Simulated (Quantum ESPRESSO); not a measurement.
# TiRu (Pm-3m): the Ti K absorption edge, part 4 of 4

What does one-electron theory with a core hole give for the Ti K edge of TiRu (Pm-3m)?

Quantum ESPRESSO 7.5; X-ray absorption near-edge structure, plane-wave PAW LDA, one-electron final states by a Lanczos continued fraction.

So far. Step 8 (Spectrum with XCH, Ti atom 2): Main maxima below 30 eV (height): 1.6 eV (0.44), 7.0 eV (0.71), 12.6 eV (1.79), 13.9 eV (1.84), 15.5 eV (1.49), 17.9 eV (2.16), 19.2 eV (1.73) and 24.6 eV (1.49). A K edge sees empty p states. The first eV above the zero hold little dipole weight, as the lowest empty bands are of d character; the main edge, of 4p character, rises through 0.6 near 9 eV above the zero. Step 8 (Spectrum with XCH, Ti atom 2): The total-energy difference is 4971.32 eV.

### 12. Reference energy of the supercell

Level of this step: plane-wave PAW DFT, LDA, scalar-relativistic, self-consistent field (Quantum ESPRESSO).

The cutoff changes for the next run, so it gets a reference energy of its own.

Contents of scf.in:

```
&control
   calculation='scf', prefix='x', pseudo_dir='../pp', outdir='tmp', tprnfor=.true.
/
&system
   ibrav=0, nat=16, ntyp=2, nbnd=99
   ecutwfc=75, ecutrho=600
   occupations='smearing', smearing='mv', degauss=0.015
/
&electrons
   conv_thr=1.6e-07, electron_maxstep=120
   mixing_beta=0.5
/
ATOMIC_SPECIES
Ru 1.0 Ru.lda-spn-kjpaw.UPF
Ti 1.0 Ti.lda-nx-kjpaw.UPF
CELL_PARAMETERS angstrom
  6.13400000 0.00000000 0.00000000
  0.00000000 6.13400000 0.00000000
  0.00000000 0.00000000 6.13400000
ATOMIC_POSITIONS crystal
Ru   0.00000000 0.00000000 0.00000000
Ru   0.00000000 0.00000000 0.50000000
Ru   0.00000000 0.50000000 0.00000000
Ru   0.50000000 0.00000000 0.00000000
Ru   0.00000000 0.50000000 0.50000000
Ru   0.50000000 0.00000000 0.50000000
Ru   0.50000000 0.50000000 0.00000000
Ru   0.50000000 0.50000000 0.50000000
Ti   0.25000000 0.25000000 0.25000000
Ti   0.25000000 0.25000000 0.75000000
Ti   0.25000000 0.75000000 0.25000000
Ti   0.75000000 0.25000000 0.25000000
Ti   0.25000000 0.75000000 0.75000000
Ti   0.75000000 0.25000000 0.75000000
Ti   0.75000000 0.75000000 0.25000000
Ti   0.75000000 0.75000000 0.75000000
K_POINTS automatic
4 4 4 0 0 0
```

Started as:

```bash
$ OMP_NUM_THREADS=1 mpirun --oversubscribe --bind-to none -np 4 pw.x -nk 4 -in scf.in > scf.out
```

What it wrote:

```text
     [... banner and references ...]
[banner, memory and clock lines left out]
Found identity + (  0.0000  0.0000 -0.5000) symmetry
     This is a supercell, fractional translations are disabled
     using ibrav=0 with symmetry is DISCOURAGED, use correct ibrav instead

     G-vector sticks info

     bravais-lattice index     =            0
     lattice parameter (alat)  =      11.5916  a.u.
     unit-cell volume          =    1557.4995 (a.u.)^3
[...]
atom    3 type  1   force =     0.00000000    0.00000000    0.00000000
[...]
atom   15 type  2   force =    -0.00000282   -0.00000282    0.00000282
     atom   16 type  2   force =    -0.00000282   -0.00000282   -0.00000282

     Total force =     0.000014     Total SCF correction =     0.000113
     SCF correction compared to forces is large: reduce conv_thr to get better values

     XML data file, charge density, pseudopotentials, collected wavefunctions
[key lines of the parts left out:]
!    total energy              =   -4053.65919147 Ry
the Fermi energy is    16.0396 ev
convergence has been achieved in  16 iterations
```

It took 4.6 min on 4 MPI ranks of Arm Neoverse V1, shared host; peak memory 0.68 GiB; 19 min of CPU time.

Reference energy: -1170899.935 eV with the cores included.

### 13. Supercell with XCH, Ti atom 2

A test of how far the result depends on this setting.

Changed against the first core-hole run: cutoff (Ry) to 75 and density cutoff (Ry) to 600.

Edit scf.in of step 12 so:

```diff
@@ -4,3 +4,3 @@
 &system
-   ibrav=0, nat=16, ntyp=2, nbnd=99
+   ibrav=0, nat=16, ntyp=3, nbnd=100
    ecutwfc=75, ecutrho=600
@@ -14,2 +14,3 @@
 Ru 1.0 Ru.lda-spn-kjpaw.UPF
+Ti0 1.0 Ti.lda-nx-kjpaw-1sch.UPF
 Ti 1.0 Ti.lda-nx-kjpaw.UPF
@@ -28,3 +29,3 @@
 Ru   0.50000000 0.50000000 0.50000000
-Ti   0.25000000 0.25000000 0.25000000
+Ti0  0.25000000 0.25000000 0.25000000
 Ti   0.25000000 0.25000000 0.75000000
```

What it wrote:

```text
     [... banner and references ...]
[banner, memory and clock lines left out]
using ibrav=0 with symmetry is DISCOURAGED, use correct ibrav instead

     G-vector sticks info

     bravais-lattice index     =            0
     lattice parameter (alat)  =      11.5916  a.u.
     unit-cell volume          =    1557.4995 (a.u.)^3
     number of atoms/cell      =           16
     number of atomic types    =            3
[...]
atom    1 type  1   force =     0.00431605    0.00431605    0.00431605
     atom    2 type  1   force =     0.00431605    0.00431605   -0.00431605
     atom    3 type  1   force =     0.00431605   -0.00431605    0.00431605
[...]
atom   15 type  3   force =     0.00000000    0.00000000    0.00000000
     atom   16 type  3   force =     0.00000000    0.00000000    0.00000000

     Total force =     0.021144     Total SCF correction =     0.000054

     XML data file, charge density, pseudopotentials, collected wavefunctions
[key lines of the parts left out:]
!    total energy              =   -4046.14288503 Ry
the Fermi energy is    16.1044 ev
convergence has been achieved in  16 iterations
```

Run time: 5 min. Hardware: 4 MPI ranks; peak memory 0.69 GiB.

Energy with the hole: -1165928.610 eV, cores included.

### 14. Spectrum with XCH, Ti atom 2

Changed against the first core-hole run: cutoff (Ry) to 75 and density cutoff (Ry) to 600.

Contents of xspectra.in:

```
&input_xspectra
   calculation='xanes_dipole', edge='K'
   prefix='x', outdir='tmp', xiabs=2, xe0=16.1044
   xonly_plot=.false., x_save_file='xanes.sav'
   xniter=3000, xcheck_conv=20, xerror=0.005
   xcoordcrys=.false., xepsilon(1)=1, xepsilon(2)=0, xepsilon(3)=0
/
&plot
   xnepoint=413, xemin=-10, xemax=45, terminator=.true., cut_occ_states=.true.
   xgamma=0.4
/
&pseudos
   filecore='../Ti.wfc'
/
&cut_occ
   cut_desmooth=0.1, cut_stepl=0.05, cut_stepu=0.05, cut_ierror=1e-5
/
4 4 4 0 0 0
```

Started as:

```bash
$ OMP_NUM_THREADS=1 mpirun --oversubscribe --bind-to none -np 4 xspectra.x -nk 4 -in xspectra.in > xspectra.out
```

What it wrote:

```text
     [... banner and references ...]
Reading input_file

     calculation: xanes_dipole

     xepsilon  [cartesian coordinates]:   1.000000   0.000000   0.000000

     xonly_plot: FALSE
        => complete calculation: Lanczos + spectrum plot

     filecore (core-wavefunction file): ../Ti.wfc

     main plot parameters:
        cut_occ_states: TRUE
        gamma_mode:  constant
        -> using xgamma [eV]:  0.40
        xemin [eV]: -10.00
        xemax [eV]:  45.00
        xnepoint:  413
        xe0 [eV]:  16.104400 (energy zero read in input file)

[...]
Results of STEP 1 successfully written in x_save_file
     x_save_file name:
     ->  xanes.sav
     x_save_file version:  2

     ... End STEP 1 ...

     ... Begin STEP 2 ...

     The spectrum is calculated using the following parameters:
        xe0 [eV]:   16.1044
        the occupied states are elimintate from the spectrum
        xemin [eV]: -10.00
        xemax [eV]:  45.00
        xnepoint:  413
        constant broadening parameter [eV]:    0.400
        Core level energy [eV]:  -4966.
         (from electron binding energy of neutral atoms in X-ray data booklet)

     Cross-section successfully written in xanes.dat

     ... End STEP 2 ...

                                END JOB XSpectra
```

It took 4.7 min on 4 MPI ranks; peak memory 0.44 GiB; 19 min of CPU time.

```
E (eV)  first run  this run
  -2.0       0.03      0.03
  -1.0       0.05      0.05
   0.0       0.18      0.18
   1.0       0.39      0.39
   2.0       0.42      0.42
   3.0       0.30      0.30
   4.0       0.48      0.48
   5.0       0.58      0.58
   6.0       0.60      0.60
   7.0       0.70      0.70
   8.0       0.44      0.44
   9.0       0.66      0.66
  10.0       0.84      0.84
  11.0       1.36      1.36
  12.0       1.38      1.38
  13.0       1.52      1.52
  14.0       1.82      1.82
  15.0       1.32      1.32
  16.0       1.10      1.10
  17.0       1.66      1.65
  18.0       2.15      2.15
  19.0       1.60      1.60
  20.0       1.16      1.16
  21.0       0.90      0.90
  22.0       0.85      0.85
  23.0       0.89      0.89
  24.0       1.02      1.02
  25.0       1.30      1.29
  26.0       1.21      1.20
  27.0       1.13      1.13
  28.0       1.11      1.12
  29.0       0.98      0.98
  30.0       0.81      0.80
  31.0       1.15      1.14
  32.0       1.19      1.19
```

Against the first run the r.m.s. difference is 0 %. The highest intensity below 24 eV stays at 17.9 eV.

The photon energy of the zero moves by +0.00 eV.

### 15. What the core hole does

Both curves are counted from their own zero, so only the shift of weight within the empty states shows.

```
E (eV)  no hole   XCH
  -2.0     0.03  0.03
  -1.0     0.06  0.05
   0.0     0.21  0.18
   1.0     0.35  0.39
   2.0     0.52  0.42
   3.0     0.33  0.30
   4.0     0.41  0.48
   5.0     0.63  0.58
   6.0     0.66  0.60
   7.0     0.71  0.70
   8.0     0.49  0.44
   9.0     0.54  0.66
  10.0     0.69  0.84
  11.0     1.26  1.36
  12.0     1.15  1.38
  13.0     1.69  1.52
  14.0     1.61  1.82
  15.0     1.47  1.32
  16.0     1.43  1.10
  17.0     1.31  1.66
  18.0     1.97  2.15
  19.0     1.68  1.60
  20.0     1.55  1.16
  21.0     0.97  0.90
  22.0     1.00  0.85
  23.0     1.00  0.89
  24.0     0.81  1.02
  25.0     1.45  1.30
  26.0     1.24  1.21
  27.0     1.06  1.13
  28.0     1.35  1.11
  29.0     1.03  0.98
  30.0     0.82  0.81
  31.0     0.94  1.15
  32.0     1.08  1.19
```

With each curve scaled to its own mean, the area from −2 to 6 eV with the hole is 2.7 against 2.9, and the centre of weight from −1 to 20 eV moves by -0.1 eV (first and strongest maxima below 20 eV: 1.7 eV (0.53), 7.4 eV (0.73), 14.3 eV (1.76), 18.4 eV (2.27) and 19.5 eV (1.85) without the hole, 1.6 eV (0.44), 7.0 eV (0.71), 12.6 eV (1.79), 13.9 eV (1.84) and 17.9 eV (2.16) with it); the shape changes all the same, by 16 % r.m.s.

### 16. Results

- absorber and edge: Ti K, atom 2 of the ground-state input (counted from 1)
- surroundings: 8 Ru at 2.66 Å and 6 Ti at 3.07 Å (cube and octahedron, as in bcc, site symmetry m-3m)
- highest intensity below 24 eV: 17.9 eV above the zero, height 2.16
- photon energy of the zero, with the added terms: 4948.6 eV (raw 4971.3 eV; LDA puts this hole about 13 eV below PBE, itself good to a few eV)

**Reading.** The Ti K edge of atom 2, with 8 Ru at 2.66 Å and 6 Ti at 3.07 Å (cube and octahedron, as in bcc, site symmetry m-3m), has its highest intensity of the first 24 eV at 17.9 eV above the zero, near 4967 eV in photon energy (LDA puts this hole about 13 eV below PBE, itself good to a few eV), 2.2 times the mean level of the first 20 eV (Lorentzian half width 0.4 eV). With each curve scaled to its own mean, the area from −2 to 6 eV with the hole is 2.7 against 2.9, and the centre of weight from −1 to 20 eV moves by -0.1 eV (first and strongest maxima below 20 eV: 1.7 eV (0.53), 7.4 eV (0.73), 14.3 eV (1.76), 18.4 eV (2.27) and 19.5 eV (1.85) without the hole, 1.6 eV (0.44), 7.0 eV (0.71), 12.6 eV (1.79), 13.9 eV (1.84) and 17.9 eV (2.16) with it); the shape changes all the same, by 16 % r.m.s. The quadrupole part peaks at 0.5 eV with 1.6 % of the dipole spectrum's mean level. Changing the cutoff (Ry) to 75 and density cutoff (Ry) to 600 alters the shape by 0 % r.m.s., so this setting is converged. The strongest dipole feature below the main edge lies at 7.0 eV (height 0.71); the site has an inversion centre, so it comes from p states mixed with the neighbours' empty states, not from local p–d mixing. Quadrupole 1s→3d transitions, which feed the pre-edge, are not in the dipole spectrum. The holes are only 6.1 Å apart, so the shape is probably not converged with cell size; no larger cell was run here. Lifetime broadening is put in by hand, and intensities beyond about 20 eV depend on it and on the partial waves. The structure is a published determination, not relaxed.

[Banner, clock and machine lines of the logs are left out without a mark of their own.]

[Logs are printed without paths, hosts, clocks, repeated set-up lines and the standing remarks that a program may print on its own settings, such as how far it seeks lower states.]

[Hosts, paths, dates, database ids (printed as entryN), source tags and the programs' standing remarks are cut or masked in the printed files.]

[Lists of maxima count a maximum above −3 eV only where it reaches 4 % of the highest in the window and stands out from its surroundings by 2 % of it (1.5 % where it reaches 55 %); shoulders and weaker maxima are passed over, and of the rest the first, up to two pre-edge ones and the few strongest are named.]
